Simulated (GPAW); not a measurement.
# How little is enough? Convergence of the optics of Be2C

Which mesh, basis and number of bands does the spectrum of Be2C need?

Main program and level: GPAW 26.7.0; DFT, PBE, plane-wave PAW (GPAW data sets), scalar-relativistic, RPA, optical limit.

The database entry behind the starting cell differs from later determinations by our own check (0.1 to 0.3 % short, probably kX units), so it need not match the best structure at ambient conditions.

### Step 1. Set-up

The structure is cubic, space group Fm-3m (No. 225). The conventional cell has a = 4.330 Å, b = 4.330 Å, c = 4.330 Å, α = 90.00°, β = 90.00°, γ = 90.00°. Nearest to C lie 8 Be at 1.87 Å. Nearest to Be lie 4 C at 1.87 Å. Farther neighbours are not listed.

Coordinates:

```cif
data_structure
_symmetry_space_group_name_H-M 'Fm-3m'
_symmetry_Int_Tables_number 225
_cell_length_a 4.3300
_cell_length_b 4.3300
_cell_length_c 4.3300
_cell_angle_alpha 90.000
_cell_angle_beta 90.000
_cell_angle_gamma 90.000
_cell_volume 81.18
loop_
_atom_site_label
_atom_site_type_symbol
_atom_site_symmetry_multiplicity
_atom_site_Wyckoff_symbol
_atom_site_fract_x
_atom_site_fract_y
_atom_site_fract_z
_atom_site_occupancy
C1 C 4 a 0.00000 0.00000 0.00000 1
Be1 Be 8 c 0.25000 0.25000 0.75000 1
```

### Step 2. Ground state

The self-consistent density comes first; it also tells whether there is a gap, which decides the occupations and the need for a Drude term.

Contents of gs.py:

```python
from ase import Atoms
from ase.dft.bandgap import bandgap
from gpaw import GPAW, PW, FermiDirac

atoms = Atoms(['C', 'Be', 'Be'],
              cell=[[0.000000000000, 2.165000000000, 2.165000000000],
                    [2.165000000000, 0.000000000000, 2.165000000000],
                    [2.165000000000, 2.165000000000, 0.000000000000]],
              scaled_positions=[[0.000000000000, 0.000000000000, 0.000000000000],
                                [0.750000000000, 0.750000000000, 0.750000000000],
                                [0.250000000000, 0.250000000000, 0.250000000000]],
              pbc=[True, True, True])
atoms.calc = GPAW(mode=PW(500), xc='PBE', kpts={'size': (9, 9, 9), 'gamma': True},
                  occupations=FermiDirac(0.05), maxiter=150, txt='gs.txt')
print('energy (eV)', atoms.get_potential_energy())
print('Fermi level (eV)', atoms.calc.get_fermi_level())
print('valence electrons', atoms.calc.get_number_of_electrons())
print('gap (eV)', bandgap(atoms.calc, output=None)[0])
print('direct gap (eV)', bandgap(atoms.calc, direct=True, output=None)[0])
atoms.calc.write('gs.gpw')
```

Command:

```console
> OMP_NUM_THREADS=1 python gs.py
```

Numbers of over 12 decimals in the logs are rounded to 6 here.

The program printed:

```text
__  _  _
 | _ |_)|_||  |
 |__||  | ||/\| - 26.7.0

Versions:
  Python: 3.12.14
  ASE:    3.29.0
  Numpy:  2.5.5
  Scipy:  1.18.1
  Libxc:  7.0.0

Input parameters:
  mode=PW(ecut=500.0),
  kpts=MonkhorstPack(size=(9, 9, 9), gamma=True),
  maxiter=150,
  occupations=Occupations(name='fermi-dirac', width=0.05, fixmagmom=False),
  xc=XC(name='PBE')

Diagonalizing LCAO Hamiltonian
Converting LCAO to pw mode

[...]
|          7 |        15.478 |     0.000 |
|          8 |        21.954 |     0.000 |

Gap: 1.305 eV
Transition (v -> c):
  (s=0, k=0, n=3, [0.00, 0.00, 0.00]) -> (s=0, k=30, n=4, [0.44, 0.44, 0.00])
Direct/indirect transitions are different
Direct gap: 4.109 eV
Transition at: (s=0, k=0, n=3, [0.00, 0.00, 0.00])

--- standard output ---
energy (eV) -17.243101
Fermi level (eV) 9.397582
valence electrons 8.0
gap (eV) 1.304734
direct gap (eV) 4.109404
[key lines of the parts left out:]
Converged in 8 steps
Free energy:     -17.243101
dipole moment: (-8.564413, -8.564413, -8.564413)  # |e|*Ang
```

It took 3.6 s on 1 thread of Arm Neoverse V2, shared host; peak memory 0.12 GiB.

There is a gap, 1.30 eV on this mesh (points off the mesh can give less), so no carriers' term is needed.

### Step 3. Bands for the response

The response needs many more empty bands than the density does.

Contents of nscf.py:

```python
from ase.dft.bandgap import bandgap
from gpaw import GPAW, FermiDirac

calc = GPAW('gs.gpw').fixed_density(kpts={'size': (14, 14, 14), 'gamma': True}, nbands=29, convergence={'bands': 23},
                                    occupations=FermiDirac(0.001), txt='nscf.txt')
print('gap (eV)', bandgap(calc, output=None)[0])
print('direct gap (eV)', bandgap(calc, direct=True, output=None)[0])
print('top band over the Fermi level (eV)', min(calc.get_eigenvalues(kpt=k)[22] for k in range(len(calc.get_ibz_k_points()))) - calc.get_fermi_level())
calc.write('full.gpw', mode='all')
```

Command:

```console
> OMP_NUM_THREADS=1 python nscf.py
```

The program printed:

```text
Diagonalizing LCAO Hamiltonian
Converting LCAO to pw mode
convergence criteria:
- Maximum integral of absolute [eigenst]ate change: 4e-08 eV^2 / valence electron
maximum number of iterations: 150

SCF iterations
|iter     |      energy | eigst |  dens |
|iter:   1||             | +3.12 |       |
|iter:   2||             | +1.42 |       |
|iter:   3||             | -0.70 |       |
|iter:   4||             | -2.24 |       |
|iter:   5||             | -3.89 |       |
|iter:   6||             | -5.16 |       |
|iter:   7||             | -6.59 |       |
|iter:   8||             | -7.44c|       |
SCF steps: 8
  __  _  _
 | _ |_)|_||  |
 |__||  | ||/\| - 26.7.0

Versions:
  Python: 3.12.14
  ASE:    3.29.0
  Numpy:  2.5.5
  Scipy:  1.18.1
  Libxc:  7.0.0

Input parameters:
  mode=PW(ecut=500.0),
  convergence={'bands': 23},
  gpts=array([16, 16, 16]),
  kpts=MonkhorstPack(size=(14, 14, 14), gamma=True),
  maxiter=150,
  nbands=29,
  occupations=Occupations(name='fermi-dirac', width=0.001, fixmagmom=False),
  parallel={},
  xc=XC(name='PBE')

--- standard output ---
gap (eV) 1.161499
direct gap (eV) 4.109404
top band over the Fermi level (eV) 39.563269
```

The job ended after 19 s (1 thread; peak memory 0.16 GiB).

### Step 4. Dielectric function, RPA

Local fields let the induced charge screen the field inside the cell, which as a rule lowers ε, most along directions where the density is uneven.

Contents of df.py:

```python
from gpaw.response.df import DielectricFunction

df = DielectricFunction('full.gpw', frequencies={'type': 'nonlinear', 'domega0': 0.03, 'omega2': 8},
                        ecut=60,
                        eta=0.15,
                        nbands=23,
                        txt='df.txt')
for direction in ['x']:
    df.get_dielectric_function(xc='RPA', direction=direction, filename=f'df_{direction}.csv')
```

Command:

```console
> OMP_NUM_THREADS=1 python df.py
```

The program printed:

```text
Using integrator: PointIntegrator
NonLinearFrequencyDescriptor(from 0.000 to 64.819 eV, 497 points)
Nonperiodic BCs:  [False False False]
Using integrator: PointIntegrator
NonLinearFrequencyDescriptor(from 0.000 to 64.819 eV, 497 points)
Nonperiodic BCs:  [False False False]

Calculating chi0 body with:
    Ground state adapter containing:
    Number of spins: 1
    Number of kpoints: 2744
    Number of irreducible kpoints: 104
    Number of completely occupied states: 4
    Number of partially occupied states: 4

    Linear response parametrization:
    q_c: [0.0, 0.0, 0.0]
[...]
Calculating chi0 optical extensions with:
    Ground state adapter containing:
    Number of spins: 1
    Number of kpoints: 2744
    Number of irreducible kpoints: 104
    Number of completely occupied states: 4
    Number of partially occupied states: 4

    Linear response parametrization:
    Number of frequency points: 497
    Planewave cutoff: 60.0
    Number of bands: 23
    Number of planewaves: 15
    Broadening (eta): 0.15
Integrating chi0 head and wings.

Symmetries of q_c:
    Direct symmetries (Uq -> q): 48
    Indirect symmetries (TUq -> q): 0
In total 48 allowed symmetries.

104 groups of equivalent kpoints. 96.209913% reduction.

Integral kind: spectral function wings
```

Wall time 3.5 s (1 thread); peak memory 0.17 GiB.

Values under the direct gap are tails of Lorentzian lines. Im ε, E ∥ x against photon energy; read off at these points:

photon energy (eV), Im ε, E ∥ x and a bar:
```
     0.00        0.0 
     0.50        0.0 
     1.00        0.0 
     1.50        0.0 
     2.00        0.1 
     2.50        0.1 
     3.00        0.1 
     3.50        0.2 
     4.00        0.6 #
     4.50        2.1 ###
     5.00        2.3 ###
     5.50        3.3 #####
     6.00        5.5 #######
     6.50        8.4 ###########
     7.00       16.1 ######################
     7.38       21.9 ##############################
     7.50       19.1 ##########################
     8.00       18.8 ##########################
     8.50        8.7 ############
     9.00        7.8 ###########
     9.50        7.6 ##########
    10.00        6.1 ########
    10.50        5.7 ########
    11.00        4.5 ######
    11.50        3.1 ####
    12.00        3.1 ####
    12.50        2.6 ####
    13.00        2.6 ####
    13.50        1.7 ##
    14.00        1.3 ##
    14.50        1.4 ##
```

The Im ε, E ∥ x has its highest peak at 7.38 eV. 

### Step 5. K-mesh of the sum at mesh points

A plain sum over mesh points converges slowly, because sharp features of the joint density of states are sampled at few places.

Changes to df.py since step 4:

```diff
@@ -5,3 +5,3 @@
                         eta=0.15,
-                        nbands=23,
+                        nbands=17,
                         txt='df.txt')
```

Each run of this series follows a band step on its own mesh, and only the first axis is run.

```
k-mesh of the sum at mesh points  electronic dielectric constant ε∞, mean over x, y and z (by symmetry where fewer were run)  against the last (%)  curve against the last (%)   time  memory (GiB)
                           6×6×6                                                                                       6.955                 +4.63                        41.1  5.3 s          0.16
                           7×7×7                                                                                       6.773                 +1.89                        31.1  5.4 s          0.16
                           9×9×9                                                                                       6.664                 +0.25                        25.7  7.4 s          0.16
                        14×14×14                                                                                       6.647                 +0.00                         0.0   22 s          0.17
```

The curve's departure is the area between Im ε of a run and of the last, over the area under the last, as far as both reach. Times are for 1 thread of Arm Neoverse V2, shared host, the bands' step included.

The Im ε has structure finer than the step of the table below, so its rows give means over 0.5 eV, whole bins alone (the curve runs from 0 to 15.0 eV). Peaks (eV: height): 6×6×6 4.11: 4.32, 7.38: 28.9, 10.52: 9.75; 9×9×9 7.32: 26.9, 8.96: 14.9; 14×14×14 7.38: 21.9.

The runs together. Table of Im ε by photon energy; means over each step:

```
photon energy (eV)   6×6×6   9×9×9  14×14×14
               0.5  0.0173  0.0152    0.0151
               1.0  0.0360  0.0316    0.0312
               1.5  0.0580  0.0504    0.0497
               2.0  0.0864  0.0738    0.0725
               2.5   0.128   0.106     0.103
               3.0   0.204   0.156     0.150
               3.5   0.451   0.275     0.242
               4.0    2.60    1.00     0.624
               4.5    1.17   0.912      1.79
               5.0   0.901    3.16      2.48
               5.5    3.19    3.55      3.28
               6.0    7.75    4.86      5.18
               6.5    12.5    9.41      8.70
               7.0    22.9    17.7      16.2
               7.5    21.7    19.8      19.5
               8.0    9.11    9.63      18.1
               8.5    7.16    11.7      9.84
               9.0    5.07    13.5      7.66
               9.5    4.63    7.96      7.68
              10.0    7.12    5.12      6.23
              10.5    8.28    5.40      5.51
              11.0    5.97    2.86      4.39
              11.5    5.32    3.11      3.15
              12.0    4.83    3.11      3.18
              12.5    1.64    3.04      2.79
              13.0    1.80    2.74      2.45
              13.5    1.82    2.25      1.67
              14.0    1.19    1.45      1.42
              14.5   0.832    1.42      1.43
```

From 9×9×9 on, the result stays within 1 % of the last run, at 33 % of its time. The curve still moves by 26 % between the last two runs.

### Step 6. Number of bands

Each empty band adds transitions at higher energy and a little to the static response.

Changes to df.py since step 5:

```diff
@@ -5,3 +5,3 @@
                         eta=0.15,
-                        nbands=17,
+                        nbands=6,
                         txt='df.txt')
```

The other runs of the series differ from it in this setting alone.

```
number of bands  electronic dielectric constant ε∞, mean over x, y and z (by symmetry where fewer were run)  against the last (%)  time  memory (GiB)
        6 bands                                                                                       5.535                -16.73  21 s          0.17
        7 bands                                                                                       6.263                 -5.78  21 s          0.17
       10 bands                                                                                       6.603                 -0.67  22 s          0.17
       15 bands                                                                                       6.634                 -0.21  22 s          0.17
       23 bands                                                                                       6.647                 +0.00  22 s          0.17
```

Times are for 1 thread of Arm Neoverse V2, shared host, the bands' step included.

The runs together. Im ε against photon energy; read off at these points:

```
photon energy (eV)  6 bands  10 bands  23 bands
               0.0        0         0         0
               0.2  0.00507   0.00593   0.00595
               0.4   0.0102    0.0119    0.0120
               0.6   0.0154    0.0180    0.0181
               0.8   0.0208    0.0244    0.0245
               1.0   0.0265    0.0309    0.0311
               1.2   0.0325    0.0379    0.0381
               1.4   0.0388    0.0453    0.0456
               1.6   0.0457    0.0533    0.0536
               1.8   0.0532    0.0621    0.0624
               2.0   0.0616    0.0718    0.0722
               2.2   0.0709    0.0826    0.0831
               2.4   0.0815    0.0950    0.0956
               2.6   0.0939     0.109     0.110
               2.8    0.109     0.126     0.127
               3.0    0.126     0.147     0.148
               3.2    0.149     0.174     0.175
               3.4    0.179     0.209     0.211
               3.6    0.224     0.262     0.265
               3.8    0.302     0.359     0.362
               4.0    0.495     0.611     0.617
               4.2    0.725     0.867     0.876
               4.4     1.35      1.47      1.49
               4.6     1.97      2.18      2.21
               4.8     1.68      2.09      2.12
               5.0     1.96      2.28      2.31
               5.2     2.62      3.03      3.07
               5.4     3.07      3.51      3.55
               5.6     2.60      2.96      2.99
               5.8     3.13      3.84      3.89
               6.0     4.33      5.39      5.46
               6.2     5.13      5.83      5.93
               6.4     6.51      7.27      7.40
               6.6     8.45      9.49      9.69
               6.8     11.5      13.0      13.3
               7.0     14.2      15.8      16.1
```

From 10 bands on, the result stays within 1 % of the last run, at 97 % of its time.

### Step 7. Local-field cutoff

This series holds local fields. The dielectric matrix grows with this cutoff, and its cost grows faster.

Contents of df.py:

```python
from gpaw.response.df import DielectricFunction

df = DielectricFunction('full.gpw', frequencies={'type': 'nonlinear', 'domega0': 0.03, 'omega2': 8},
                        ecut=10,
                        eta=0.15,
                        nbands=23,
                        txt='df.txt')
for direction in ['x']:
    df.get_dielectric_function(xc='RPA', direction=direction, filename=f'df_{direction}.csv')
```

The other runs of the series differ from it in this setting alone.

```
local-field cutoff  electronic dielectric constant ε∞, mean over x, y and z (by symmetry where fewer were run)  against the last (%)  main peak (eV)  curve against the last (%)  time  memory (GiB)
             10 eV                                                                                       7.089                 +9.75            7.33                        16.0  22 s          0.17
             20 eV                                                                                       7.089                 +9.75            7.33                        16.0  23 s          0.17
             40 eV                                                                                       6.647                 +2.92            7.36                         5.4  22 s          0.17
             60 eV                                                                                       6.647                 +2.92            7.36                         5.4  22 s          0.17
            100 eV                                                                                        6.46                 +0.02            7.38                         0.0  23 s          0.24
            150 eV                                                                                       6.459                 +0.00            7.38                         0.0  23 s          0.26
```

Times are for 1 thread of Arm Neoverse V2, shared host, the bands' step included.

The runs together. The Im ε by photon energy; read off at these points:

```
photon energy (eV)   10 eV   60 eV  150 eV
              0.00       0       0       0
              0.50  0.0169  0.0150  0.0143
              1.00  0.0350  0.0311  0.0295
              1.50  0.0558  0.0495  0.0470
              2.00  0.0816  0.0722  0.0684
              2.50   0.116   0.103  0.0972
              3.00   0.169   0.148   0.141
              3.50   0.269   0.235   0.223
              4.00   0.713   0.617   0.593
              4.50    2.51    2.13    2.06
              5.00    2.72    2.31    2.20
              5.50    3.95    3.34    3.18
              6.00    6.40    5.46    4.98
              6.50    10.4    8.35    7.46
              7.00    20.0    16.1    14.5
              7.32    24.8    21.7    19.8
              7.38    24.4    21.9    20.3
              7.50    20.9    19.1    18.2
              8.00    19.2    18.8    18.3
              8.50    8.01    8.67    8.96
              9.00    7.85    7.81    7.73
              9.50    7.75    7.62    7.81
             10.00    5.56    6.06    6.28
             10.50    5.51    5.68    5.77
             11.00    4.10    4.48    4.74
             11.50    2.92    3.09    3.23
             12.00    3.04    3.14    3.19
             12.50    2.34    2.57    2.69
             13.00    2.35    2.57    2.76
             13.50    1.60    1.67    1.80
             14.00    1.24    1.33    1.40
             14.50    1.29    1.40    1.45
```

From 100 eV on, the result stays within 1 % of the last run, at 100 % of its time. The whole curve is within 5 % from 100 eV on. The first 2 runs hold no local fields at all, since the cutoff lies under the shortest reciprocal vector.

### Step 8. What came out

```
k-mesh of the sum at mesh points : 9×9×9 (6.664, 7.4 s)
number of bands                  : 10 bands (6.603, 22 s)
local-field cutoff               : 100 eV (6.460, 23 s)
```

Settings that hold the static response within 1 %: number of bands: 10 bands; local-field cutoff: 100 eV; k-mesh of the sum at mesh points: 9×9×9. The static response is most sensitive to the number of bands, where the cheapest run is off by 16.7 %. For the whole curve within 5 %: local-field cutoff: 100 eV. Converging each setting alone doesn't prove that they hold together. Convergence concerns the numerics only. Excitons and phonon-assisted transitions are missing; PBE gaps are as a rule too small, which pulls the onset down and ε∞ up. The sum runs over mesh points, so small or evenly spaced maxima can still be ripples of the mesh.

[Machine, clock and banner lines and Python warnings are left out of the logs.]

[Logs are printed without paths, hosts, clocks, repeated set-up lines and the standing remarks that a program may print on its own settings, such as how far it seeks lower states.]

[Hosts, paths, dates, database ids (printed as entryN), source tags and the programs' standing remarks are cut or masked in the printed files.]
